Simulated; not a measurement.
**H_i (bond centre, by S) in CdS (P6_3mc), charge −1**

One charge state (−1) of a hydrogen interstitial in CdS (P6_3mc), run in a cell of 72 host atoms with 1 H put in.

Program: an electronic-structure code. Level of theory: plane-wave PAW DFT, r2SCAN; relaxation and single points of a defect supercell at fixed charge in a uniform background. Results are calculated unless marked as measured.

**1. The structure**

The cell holds 73 atoms: 36 Cd, 36 S and 1 H. Cell: a = 12.492 Å, b = 12.492 Å, c = 13.535 Å, α = 90.0°, β = 90.0°, γ = 120.0°. It derives from CdS (space group P6_3mc). Nearest the centre at fractional (0.500, 0.333, 0.469): H73 at 0.00 Å, Cd30 at 1.27 Å, S35 at 1.27 Å, S32 at 3.20 Å, Cd33 at 3.20 Å, S27 at 3.21 Å, S3 at 3.21 Å, Cd62 at 3.21 Å. The cell carries charge −1.

Known beforehand: the electronic dielectric constant, (6.29, 6.29, 6.38), and the static one, (9.82, 9.82, 10.49), computed on the host (DFPT, PBEsol, on the r2SCAN cell), and a cell off the functional's own equilibrium shifts the ionic part.

The cell's shortest repeat is 12.5 Å.

**2. Relaxing the atoms, r2SCAN**

Random displacements of about 0.05 Å break the site symmetry at the start, so that the relaxation can reach a distorted minimum if there is one. Forces are taken at one point at (¼, ¼, ¼). The cell holds 1 electron more than the neutral one, with a uniform background that keeps it neutral on the whole.

qm1.relax/input.yaml reads:

```yaml
crystal:
  lattice:
    - [12.49167632, -9.0e-08, 0.0]
    - [-6.24583809, 10.81810907, 0.0]
    - [0.0, 0.0, 13.53501317]
  atoms:
    - { symbol: Cd, position: [0.22222222, 0.11111111, 0.25005262] }
    - { symbol: Cd, position: [0.11111111, 0.22222222, 5.262e-05] }
    - { symbol: S, position: [0.22222222, 0.11111111, 0.43844738] }
    - { symbol: S, position: [0.11111111, 0.22222222, 0.18844738] }
    - { symbol: Cd, position: [0.22222222, 0.11111111, 0.75005262] }
    - { symbol: Cd, position: [0.11111111, 0.22222222, 0.50005262] }
    - { symbol: S, position: [0.22222222, 0.11111111, 0.93844738] }
    - { symbol: S, position: [0.11111111, 0.22222222, 0.68844738] }
    - { symbol: Cd, position: [0.22222222, 0.44444444, 0.25005262] }
    - { symbol: Cd, position: [0.11111111, 0.55555556, 5.262e-05] }
    - { symbol: S, position: [0.22222222, 0.44444444, 0.43844738] }
    - { symbol: S, position: [0.11111111, 0.55555556, 0.18844738] }
    - { symbol: Cd, position: [0.22222222, 0.44444444, 0.75005262] }
    - { symbol: Cd, position: [0.11111111, 0.55555556, 0.50005262] }
    - { symbol: S, position: [0.22222222, 0.44444444, 0.93844738] }
    - { symbol: S, position: [0.11111111, 0.55555556, 0.68844738] }
    - { symbol: Cd, position: [0.22222222, 0.77777778, 0.25005262] }
    - { symbol: Cd, position: [0.11111111, 0.88888889, 5.262e-05] }
    - { symbol: S, position: [0.22222222, 0.77777778, 0.43844738] }
    - { symbol: S, position: [0.11111111, 0.88888889, 0.18844738] }
    - { symbol: Cd, position: [0.22222222, 0.77777778, 0.75005262] }
    - { symbol: Cd, position: [0.11111111, 0.88888889, 0.50005262] }
    - { symbol: S, position: [0.22222222, 0.77777778, 0.93844738] }
    - { symbol: S, position: [0.11111111, 0.88888889, 0.68844738] }
    - { symbol: Cd, position: [0.55555556, 0.11111111, 0.25005262] }
    - { symbol: Cd, position: [0.44444444, 0.22222222, 5.262e-05] }
    - { symbol: S, position: [0.55555556, 0.11111111, 0.43844738] }
    - { symbol: S, position: [0.44444444, 0.22222222, 0.18844738] }
    - { symbol: Cd, position: [0.55555556, 0.11111111, 0.75005262] }
    - { symbol: Cd, position: [0.44444444, 0.22222222, 0.50005262] }
    - { symbol: S, position: [0.55555556, 0.11111111, 0.93844738] }
    - { symbol: S, position: [0.44444444, 0.22222222, 0.68844738] }
    - { symbol: Cd, position: [0.55555556, 0.44444444, 0.25005262] }
    - { symbol: Cd, position: [0.44444444, 0.55555556, 5.262e-05] }
    - { symbol: S, position: [0.55555556, 0.44444444, 0.43844738] }
    - { symbol: S, position: [0.44444444, 0.55555556, 0.18844738] }
    - { symbol: Cd, position: [0.55555556, 0.44444444, 0.75005262] }
    - { symbol: Cd, position: [0.44444444, 0.55555556, 0.50005262] }
    - { symbol: S, position: [0.55555556, 0.44444444, 0.93844738] }
    - { symbol: S, position: [0.44444444, 0.55555556, 0.68844738] }
    - { symbol: Cd, position: [0.55555556, 0.77777778, 0.25005262] }
    - { symbol: Cd, position: [0.44444444, 0.88888889, 5.262e-05] }
    - { symbol: S, position: [0.55555556, 0.77777778, 0.43844738] }
    - { symbol: S, position: [0.44444444, 0.88888889, 0.18844738] }
    - { symbol: Cd, position: [0.55555556, 0.77777778, 0.75005262] }
    - { symbol: Cd, position: [0.44444444, 0.88888889, 0.50005262] }
    - { symbol: S, position: [0.55555556, 0.77777778, 0.93844738] }
    - { symbol: S, position: [0.44444444, 0.88888889, 0.68844738] }
    - { symbol: Cd, position: [0.88888889, 0.11111111, 0.25005262] }
    - { symbol: Cd, position: [0.77777778, 0.22222222, 5.262e-05] }
    - { symbol: S, position: [0.88888889, 0.11111111, 0.43844738] }
    - { symbol: S, position: [0.77777778, 0.22222222, 0.18844738] }
    - { symbol: Cd, position: [0.88888889, 0.11111111, 0.75005262] }
    - { symbol: Cd, position: [0.77777778, 0.22222222, 0.50005262] }
    - { symbol: S, position: [0.88888889, 0.11111111, 0.93844738] }
    - { symbol: S, position: [0.77777778, 0.22222222, 0.68844738] }
    - { symbol: Cd, position: [0.88888889, 0.44444444, 0.25005262] }
    - { symbol: Cd, position: [0.77777778, 0.55555556, 5.262e-05] }
    - { symbol: S, position: [0.88888889, 0.44444444, 0.43844738] }
    - { symbol: S, position: [0.77777778, 0.55555556, 0.18844738] }
    - { symbol: Cd, position: [0.88888889, 0.44444444, 0.75005262] }
    - { symbol: Cd, position: [0.77777778, 0.55555556, 0.50005262] }
    - { symbol: S, position: [0.88888889, 0.44444444, 0.93844738] }
    - { symbol: S, position: [0.77777778, 0.55555556, 0.68844738] }
    - { symbol: Cd, position: [0.88888889, 0.77777778, 0.25005262] }
    - { symbol: Cd, position: [0.77777778, 0.88888889, 5.262e-05] }
    - { symbol: S, position: [0.88888889, 0.77777778, 0.43844738] }
    - { symbol: S, position: [0.77777778, 0.88888889, 0.18844738] }
    - { symbol: Cd, position: [0.88888889, 0.77777778, 0.75005262] }
    - { symbol: Cd, position: [0.77777778, 0.88888889, 0.50005262] }
    - { symbol: S, position: [0.88888889, 0.77777778, 0.93844738] }
    - { symbol: S, position: [0.77777778, 0.88888889, 0.68844738] }
    - { symbol: H, position: [0.5, 0.333333, 0.46925] }
  host:
    repeats: [3, 3, 2]
    atoms:
      - { symbol: Cd, position: [0.66666667, 0.33333333, 0.50010523] }
      - { symbol: Cd, position: [0.33333333, 0.66666667, 0.00010523] }
      - { symbol: S, position: [0.66666667, 0.33333333, 0.87689477] }
      - { symbol: S, position: [0.33333333, 0.66666667, 0.37689477] }
total_charge: -1
basis:
  ecutwfc: 500
  xc_grid: 2
hamiltonian:
  xc: r2scan
  pseudopotentials: { kind: paw, paw: { folder: soft_1 } }
kpoints:
  mp_grid: { grid: [1, 1, 1], shift: [0.25, 0.25, 0.25] }
scf:
  occupations: { method: fixed }
  max_iter: 80
output:
  forces: true
  charged_corrections:
    epsilon: [6.29, 6.29, 6.38]
    static_epsilon: [9.82, 9.82, 10.49]
    defect_position: [0.5, 0.333333, 0.46925]
relax:
  f_tol: 0.02
  max_steps: 80
  random_displacement: { amplitude: 0.05, seed: 3054 }
checkpoint:
  write: "../qm1.relax.run"
  compress: false
  write_wavefunctions: true
  write_every: 100000
```

Started as:

```console
$ dft run input.yaml --threads 9 --pin off --max-ram 37683MiB --backend cuda --events-out ev --progress --plain --runs-dir out
```

Numbers of over 12 decimals in the logs are rounded to 6 here.

Log:

```text
[... repeated set-up lines and file paths are left out, and long positions are rounded to six places ...]
Engine: dft, x86_64-unknown-linux-gnu
Pseudopotentials: kind: paw
Pseudopotential: Cd, paw, valence charge 20, recommended cutoff 500 eV (meta_gga), soft_1/Cd.paw
Pseudopotential: S, paw, valence charge 6, recommended cutoff 500 eV (meta_gga), soft_1/S.paw
Pseudopotential: H, paw, valence charge 1, recommended cutoff 500 eV (meta_gga), soft_1/H.paw
Functional definition: r2SCAN
  parameter k0 = 0.174
  parameter k1 = 0.065
  parameter a1 = 4.9479
  exchange = r2scan_x(k0 = k0, k1 = k1, a1 = a1)
  correlation = r2scan_c
device memory: the entry about to start is reckoned to put 8.6 GiB on a device that reports 51.6 GiB free
GPU FFT provider: cuFFT
GPU libraries: cuBLAS 13.8.2, cuFFT 12.4.0, cuSOLVER 12.3.4
Crystal: 73 atoms, lattice volume = 1829.072 Å³
Basis set: ecut = 500 eV, 46549 PW (Γ), exchange–correlation on 192×192×200 points (8 copies of the dense FFT grid, shifted against one another)
Bands: 563, of which v1, the nominal top of the filled ones, is band 469 counted from 1 (468 counted from 0)
Symmetry: 1 space group operations
k-points: 1
Non-local potential: Cd, projectors of the file, l = 0: 3, l = 1: 2, l = 2: 2, l = 3: 1
Non-local potential: S, projectors of the file, l = 0: 2, l = 1: 2, l = 2: 1
Non-local potential: H, projectors of the file, l = 0: 2, l = 1: 1
PAW form: soft (Blöchl's): semilocal exchange-correlation on the pseudo side does not see the compensation charge
PAW frozen core: Cd, regenerated for the run's functional (the file was generated under x = pbe(κ = 0.804, μ = 0.219515), c = pbe(β = 0.066725))
PAW frozen core: S, regenerated for the run's functional (the file was generated under x = pbe(κ = 0.804, μ = 0.219515), c = pbe(β = 0.066725))
PAW one-centre angular grid: Cd, 590 points (default); XC on 160 Gauss nodes
PAW one-centre angular grid: S, 302 points (default); XC on 160 Gauss nodes
PAW one-centre angular grid: H, 302 points (default); XC on 160 Gauss nodes
Initial density: superposition of atomic densities (chi_scale 0.1, normalization cell, long waves kept (reshape's long-wave potential 0.03 eV rms))
Initial wavefunctions: pseudopotential atomic-orbital guess
GPU buffer pool allocated for 921600 grid points (all kernels)
GPU transforms: local potential and band sums: pruned to the plane-wave sphere, on 96×96×100
Functional: x = r2scan, c = r2scan; τ floored in thin density (d = 2e-4 eV/Å³)
iter 1 solved again at ethr=1.44e-3 eV; its pass at ethr=3.10e-3 eV (dr2=1.35e1 eV) is discarded
SCF iter   1: F=—  HF=-330325.768973 eV  |F-HF|=—  |Δ(HF+E_count)|=         —  Δρ=2.94e-2  dr2=1.35e1  dr2_τ=7.02e-1  ethr=1.44e-3  ⟨swp⟩=1.0  Hψ=2458  notcnv=0  defer=90
preconditioner: auto → Resta (q_TF=auto, 2.441 Å⁻¹)  ε∞=4.3  [insulator: Δε(μ)=0.545 eV  Ē_g=12.162 eV  n_scr=442 (ndim 8)  ℏωp=22.1 eV  f_vac=0.078  ε∞_Penn≈4.3]
SCF iter   2: F=—  HF=-330325.683898 eV  |F-HF|=—  |Δ(HF+E_count)|=   8.51e-2  Δρ=1.58e-2  dr2=3.62e0  dr2_τ=2.75e-1  ethr=1.44e-3  ⟨swp⟩=3.0  Hψ=767  notcnv=0  defer=92
SCF iter   3: F=—  HF=-330326.354750 eV  |F-HF|=—  |Δ(HF+E_count)|=   6.71e-1  Δρ=4.34e-3  dr2=3.13e-1  dr2_τ=8.74e-3  ethr=3.85e-4  ⟨swp⟩=3.0  Hψ=957  notcnv=0  defer=92
SCF iter   4: F=—  HF=-330326.394463 eV  |F-HF|=—  |Δ(HF+E_count)|=   3.97e-2  Δρ=9.48e-4  dr2=1.87e-2  dr2_τ=1.02e-3  ethr=3.34e-5  ⟨swp⟩=3.0  Hψ=802  notcnv=0  defer=92
SCF iter   5: F=—  HF=-330326.411473 eV  |F-HF|=—  |Δ(HF+E_count)|=   1.70e-2  Δρ=2.99e-4  dr2=2.27e-3  dr2_τ=1.18e-4  ethr=1.99e-6  ⟨swp⟩=2.0  Hψ=908  notcnv=0  defer=92
SCF iter   6: F=—  HF=-330326.415185 eV  |F-HF|=—  |Δ(HF+E_count)|=   3.71e-3  Δρ=1.43e-4  dr2=9.70e-4  dr2_τ=2.87e-5  ethr=2.42e-7  ⟨swp⟩=2.0  Hψ=1033  notcnv=0  defer=92
SCF iter   7: F=—  HF=-330326.415108 eV  |F-HF|=—  |Δ(HF+E_count)|=   7.76e-5  Δρ=4.18e-5  dr2=4.51e-5  dr2_τ=1.89e-6  ethr=1.03e-7  ⟨swp⟩=2.0  Hψ=942  notcnv=0  defer=92
SCF iter   8: F=-330326.415125 eV  HF=-330326.415125 eV  |F-HF|=3.31e-7  |Δ(HF+E_count)|=   1.71e-5  Δρ=1.08e-5  dr2=2.74e-6  dr2_τ=1.18e-7  ethr=1.07e-9  ⟨swp⟩=5.0  Hψ=1938  notcnv=0
SCF 1 converged in 8 iterations: F = -330326.415125 eV  dr2 = 2.74e-6
  greatest PAW one-centre occupation: 1.002 electrons in one spin orbital (limit 2), on the Cd atom at site 29 (counted from 0), in its partial waves of l = 0
relax step   1: F+E_penalty+E_count = -330326.41512511 eV  Δ(F+E_penalty+E_count) = +0.000e0 eV  max|allowed force component| = 9.386e0 eV/Å  Δτ_max = 0.0000 Å  (8 SCF iters, dr2 threshold 1.00e-5 eV, accepted)
[... the SCF cycles and remarks between the steps are left out from here to the last step ...]
relax step   2: F+E_penalty+E_count = -330328.91340330 eV  Δ(F+E_penalty+E_count) = -2.498e0 eV  max|allowed force component| = 3.587e0 eV/Å  Δτ_max = 0.1857 Å  (7 SCF iters, dr2 threshold 1.00e-4 eV, accepted)
relax step   3: F+E_penalty+E_count = -330329.65252435 eV  Δ(F+E_penalty+E_count) = -7.391e-1 eV  max|allowed force component| = 8.504e-1 eV/Å  Δτ_max = 0.1947 Å  (7 SCF iters, dr2 threshold 1.00e-4 eV, accepted)
relax step   4: F+E_penalty+E_count = -330329.78577428 eV  Δ(F+E_penalty+E_count) = -1.332e-1 eV  max|allowed force component| = 1.303e-1 eV/Å  Δτ_max = 0.1865 Å  (7 SCF iters, dr2 threshold 4.52e-5 eV, accepted)
relax step   5: F+E_penalty+E_count = -330329.80448882 eV  Δ(F+E_penalty+E_count) = -1.871e-2 eV  max|allowed force component| = 2.470e-1 eV/Å  Δτ_max = 0.0661 Å  (9 SCF iters, dr2 threshold 1.06e-6 eV, accepted)
relax step   6: F+E_penalty+E_count = -330329.87071314 eV  Δ(F+E_penalty+E_count) = -6.622e-2 eV  max|allowed force component| = 5.022e-1 eV/Å  Δτ_max = 0.1940 Å  (8 SCF iters, dr2 threshold 3.81e-6 eV, accepted)
relax step   7: F+E_penalty+E_count = -330329.94851939 eV  Δ(F+E_penalty+E_count) = -7.781e-2 eV  max|allowed force component| = 7.036e-1 eV/Å  Δτ_max = 0.1943 Å  (6 SCF iters, dr2 threshold 1.00e-4 eV, accepted)
relax step   8: F+E_penalty+E_count = -330330.03619349 eV  Δ(F+E_penalty+E_count) = -8.767e-2 eV  max|allowed force component| = 7.697e-1 eV/Å  Δτ_max = 0.1947 Å  (6 SCF iters, dr2 threshold 1.00e-4 eV, accepted)
relax step   9: F+E_penalty+E_count = -330330.14644211 eV  Δ(F+E_penalty+E_count) = -1.102e-1 eV  max|allowed force component| = 7.485e-1 eV/Å  Δτ_max = 0.1944 Å  (6 SCF iters, dr2 threshold 1.00e-4 eV, accepted)
relax step  10: F+E_penalty+E_count = -330330.38977739 eV  Δ(F+E_penalty+E_count) = -2.433e-1 eV  max|allowed force component| = 8.095e-1 eV/Å  Δτ_max = 0.1949 Å  (6 SCF iters, dr2 threshold 1.00e-4 eV, accepted)
[...]
relax step  22: F+E_penalty+E_count = -330331.17201436 eV  Δ(F+E_penalty+E_count) = -4.821e-2 eV  max|allowed force component| = 2.838e-1 eV/Å  Δτ_max = 0.1962 Å  (6 SCF iters, dr2 threshold 1.29e-5 eV, accepted)
relax step  23: F+E_penalty+E_count = -330331.27637435 eV  Δ(F+E_penalty+E_count) = -1.044e-1 eV  max|allowed force component| = 4.515e-1 eV/Å  Δτ_max = 0.1948 Å  (5 SCF iters, dr2 threshold 8.06e-5 eV, accepted)
relax step  24: F+E_penalty+E_count = -330331.41685968 eV  Δ(F+E_penalty+E_count) = -1.405e-1 eV  max|allowed force component| = 4.782e-1 eV/Å  Δτ_max = 0.1946 Å  (5 SCF iters, dr2 threshold 1.00e-4 eV, accepted)
relax step  25: F+E_penalty+E_count = -330331.53154789 eV  Δ(F+E_penalty+E_count) = -1.147e-1 eV  max|allowed force component| = 2.068e-1 eV/Å  Δτ_max = 0.1946 Å  (5 SCF iters, dr2 threshold 1.00e-4 eV, accepted)
relax step  26: F+E_penalty+E_count = -330331.58742921 eV  Δ(F+E_penalty+E_count) = -5.588e-2 eV  max|allowed force component| = 1.289e-1 eV/Å  Δτ_max = 0.2000 Å  (7 SCF iters, dr2 threshold 8.00e-6 eV, accepted)
relax step  27: F+E_penalty+E_count = -330331.55146839 eV  Δ(F+E_penalty+E_count) = +3.596e-2 eV  max|allowed force component| = 4.704e-1 eV/Å  Δτ_max = 0.1688 Å  (7 SCF iters, dr2 threshold 3.11e-6 eV, rejected (line search))
relax step  28: F+E_penalty+E_count = -330331.60450495 eV  Δ(F+E_penalty+E_count) = -1.708e-2 eV  max|allowed force component| = 4.148e-2 eV/Å  Δτ_max = 0.0751 Å  (8 SCF iters, accepted)
SCF iter   1: F=—  HF=-330331.370664 eV  |F-HF|=—  |Δ(HF+E_count)|=         —  Δρ=1.02e-3  dr2=1.24e-2  dr2_τ=3.86e-1  ethr=8.76e-6  ⟨swp⟩=5.0  Hψ=1427  notcnv=0  defer=92
SCF iter   2: F=—  HF=-330331.579089 eV  |F-HF|=—  |Δ(HF+E_count)|=   2.08e-1  Δρ=4.67e-4  dr2=2.08e-3  dr2_τ=2.70e-4  ethr=1.32e-6  ⟨swp⟩=3.0  Hψ=1238  notcnv=0  defer=92
SCF iter   3: F=—  HF=-330331.590350 eV  |F-HF|=—  |Δ(HF+E_count)|=   1.13e-2  Δρ=2.66e-4  dr2=7.81e-4  dr2_τ=6.28e-5  ethr=2.22e-7  ⟨swp⟩=2.0  Hψ=927  notcnv=0  defer=92
SCF iter   4: F=—  HF=-330331.581623 eV  |F-HF|=—  |Δ(HF+E_count)|=   8.73e-3  Δρ=3.75e-5  dr2=3.05e-5  dr2_τ=1.68e-6  ethr=8.32e-8  ⟨swp⟩=2.0  Hψ=927  notcnv=0  defer=90
SCF iter   5: F=—  HF=-330331.606236 eV  |F-HF|=—  |Δ(HF+E_count)|=   2.46e-2  Δρ=1.53e-5  dr2=3.83e-6  dr2_τ=1.07e-7  ethr=3.25e-9  ⟨swp⟩=2.0  Hψ=909  notcnv=0  defer=90
SCF iter   6: F=—  HF=-330331.606237 eV  |F-HF|=—  |Δ(HF+E_count)|=   1.11e-6  Δρ=5.95e-6  dr2=6.30e-7  dr2_τ=2.90e-8  ethr=4.08e-10  ⟨swp⟩=2.0  Hψ=909  notcnv=0  defer=90
SCF iter   7: F=-330331.606237 eV  HF=-330331.606237 eV  |F-HF|=2.91e-9  |Δ(HF+E_count)|=   5.21e-8  Δρ=1.23e-6  dr2=4.73e-8  dr2_τ=1.49e-9  ethr=1.07e-11  ⟨swp⟩=3.0  Hψ=2186  notcnv=0
SCF 29 converged in 7 iterations: F = -330331.606237 eV  dr2 = 4.73e-8
relax step  29: F+E_penalty+E_count = -330331.60623672 eV  Δ(F+E_penalty+E_count) = -1.732e-3 eV  max|allowed force component| = 1.303e-2 eV/Å  Δτ_max = 0.0387 Å  (7 SCF iters, accepted)
NSCF: frozen V_eff on 1 k-points
the band table was solved once a step of the walk had ended and its energy, with any forces and stress, was formed, with the checks that follow a solve (2760 applications of the Hamiltonian). They found nothing against the state; [...]
iter 1 solved again at ethr=5.03e-12 eV; its pass at ethr=3.10e-3 eV (dr2=4.72e-8 eV) is discarded
SCF iter   1: F=—  HF=-330331.606237 eV  |F-HF|=—  |Δ(HF+E_count)|=         —  Δρ=1.23e-6  dr2=4.72e-8  dr2_τ=1.49e-9  ethr=5.03e-12  ⟨swp⟩=2.0  Hψ=2033  notcnv=0
SCF iter   2: F=-330331.606237 eV  HF=-330331.606237 eV  |F-HF|=4.37e-9  |Δ(HF+E_count)|=   5.41e-9  Δρ=7.77e-7  dr2=2.01e-8  dr2_τ=3.17e-10  ethr=5.03e-12  ⟨swp⟩=3.0  Hψ=1368  notcnv=0
SCF 30 converged in 2 iterations: F = -330331.606237 eV  dr2 = 2.01e-8
NSCF: frozen V_eff on 1 k-points
the band table was solved once a step of the walk had ended and its energy, with any forces and stress, was formed, with the checks that follow a solve (1990 applications of the Hamiltonian). They found nothing against the state; [...]
SCF converged after 2 iterations
Free energy (F): -330331.606237 eV
Harris-Foulkes:  -330331.606237 eV  (|F-HF|=4.37e-9)
Internal energy: -330331.606237 eV  (E = F + TS)
E sigma→0 (E₀):  -330331.606237 eV
Fermi energy:    6.985785 eV
--- Per-component energies (eV) ---
  E_band       = -19454.763203
  E_kinetic    = 19667.863582
  E_local      = -147110.792221  (includes V_loc(G=0)·N_el)
  E_nonlocal   = 5614.682347
  E_hartree    = 66966.960010
  E_xc         = -8383.083578
  E_vxc        = -11019.370158  (∫ρ·V_xc dr)
  E_paw        = -170604.451943  (= ΣΔE_a)
  E_vpaw       = -21228.451817  (= ΣTr[D̂ρ^β])
  E_aug_tail   = 0.000333  (compensation charges beyond the density's cutoff)
  E_vtau       = 687.385652  (kinetic-family band-sum trace: ∫τ·v_τ [+ j·A + Jᵃ·Aᵃ] dr)
  E_ewald      = -96458.501635
  E_core_change = -24.283133  (= ΣΔE_core)
  E_smearing   = -0.000000  (= −TS)
  E_closure    = 0.000000  (closes the sum)
  E_deformation_potential = -12.496106  (in the stress; not in F)
  Σ components = -330331.606237   (vs F -330331.606237, Δ=0.00e0)
--- Forces (eV/Å), atoms counted from 1 ---
  atom   1  Cd    -0.00396437    -0.00025935     0.00350272
  atom   2  Cd     0.00013034     0.00127863     0.00735940
  atom   3  S     -0.00074293     0.00217824     0.00159697
  [... 23 atoms left out ...]
  atom  27  S      0.00302985    -0.00024731     0.00472582
  atom  28  S      0.00288237    -0.00036791    -0.00192623
  [... 1 atom left out ...]
  atom  30  Cd    -0.00487844    -0.00188106     0.00120868
  [... 1 atom left out ...]
  atom  32  S     -0.00109627    -0.00378324     0.00279277
  atom  33  Cd    -0.00119754    -0.00018672    -0.00663282
  [... 1 atom left out ...]
  atom  35  S      0.00593245    -0.00311631     0.00580575
  [... 2 atoms left out ...]
  atom  38  Cd    -0.00945676     0.00543128    -0.00536165
  [... 23 atoms left out ...]
  atom  62  Cd    -0.00007251     0.00377122     0.00048864
  [... 10 atoms left out ...]
  atom  73  H     -0.00451489     0.00330519    -0.00255648
  max |Σ_I F_I| component: 7.17e-3 eV/Å
--- Charged-cell corrections in eV (Makov–Payne, q = -1.000 e, ε = [9.820, 9.820, 10.490]) ---
  F (periodic)     = -330331.606237  (uncorrected; the corrections below are reported, never added to it)
  E_corr1          = +0.166944  (monopole, q²α_M/2ε̄L, of the cell on which ε is isotropic)
  F Makov-Payne    = -330331.439293  (F + E_corr1; no measured alignment; for a localised charge, not one spread in a band: unchecked)
  no potential alignment in this run, which stands beside a crystal: run the host's input off dft write-host-input, and read the two finished runs by dft place-levels (neither reads a slab, a wire or a sheet, whose cell leaves a vacuum)
--- Band table (eV) ---
  k-point 0: bands = ["-97.8076", "-97.8074", "-97.8058", "-97.7948", [... 555 left out ...] "13.7898", "13.8076", "13.8347", "13.8759"]
--- Relaxed structure (29 steps of the walk, 28 accepted, 0 SCFs on fresh bases) ---
  F+E_penalty+E_count = -330331.60623672 eV   max|allowed force component| = 1.303e-2 eV/Å
  atoms:
    - { symbol: Cd, position: [0.223206, 0.112036, 0.257360] }
    - { symbol: Cd, position: [0.107217, 0.222106, 0.003389] }
    - { symbol: S, position: [0.233482, 0.117838, 0.444287] }
    [... 23 atoms left out ...]
    - { symbol: S, position: [0.547814, 0.098894, 0.426815] }
    - { symbol: S, position: [0.440491, 0.220763, 0.184164] }
    [... 1 atom left out ...]
    - { symbol: Cd, position: [0.477581, 0.240940, 0.505939] }
    [... 1 atom left out ...]
    - { symbol: S, position: [0.436642, 0.219902, 0.693973] }
    - { symbol: Cd, position: [0.552180, 0.444743, 0.240659] }
    [... 1 atom left out ...]
    - { symbol: S, position: [0.545326, 0.451832, 0.425950] }
    [... 2 atoms left out ...]
    - { symbol: Cd, position: [0.438757, 0.557818, 0.498170] }
    [... 23 atoms left out ...]
    - { symbol: Cd, position: [0.756255, 0.519929, 0.505813] }
    [... 10 atoms left out ...]
    - { symbol: H, position: [0.662175, 0.334436, 0.549088] }
```

The job ended after 71 s (1 × NVIDIA H100 80GB HBM3 with 9 threads of AMD EPYC 7R13 (Zen 3), shared host; peak memory 3 GiB).

[end of part 1 of 2]

[Logs are printed without paths, hosts, clocks, repeated set-up lines and the standing remarks that a program may print on its own settings, such as how far it seeks lower states.]

[Hosts, paths, dates, database ids (printed as entryN), source tags and the programs' standing remarks are cut or masked in the printed files.]

[A defect's name tells the site on which it was built; relaxed atoms can leave that site.]

[For some hosts the program warned that the k-mesh of the response run may be too coarse for force constants and the static dielectric constant; such warnings are not shown here.]
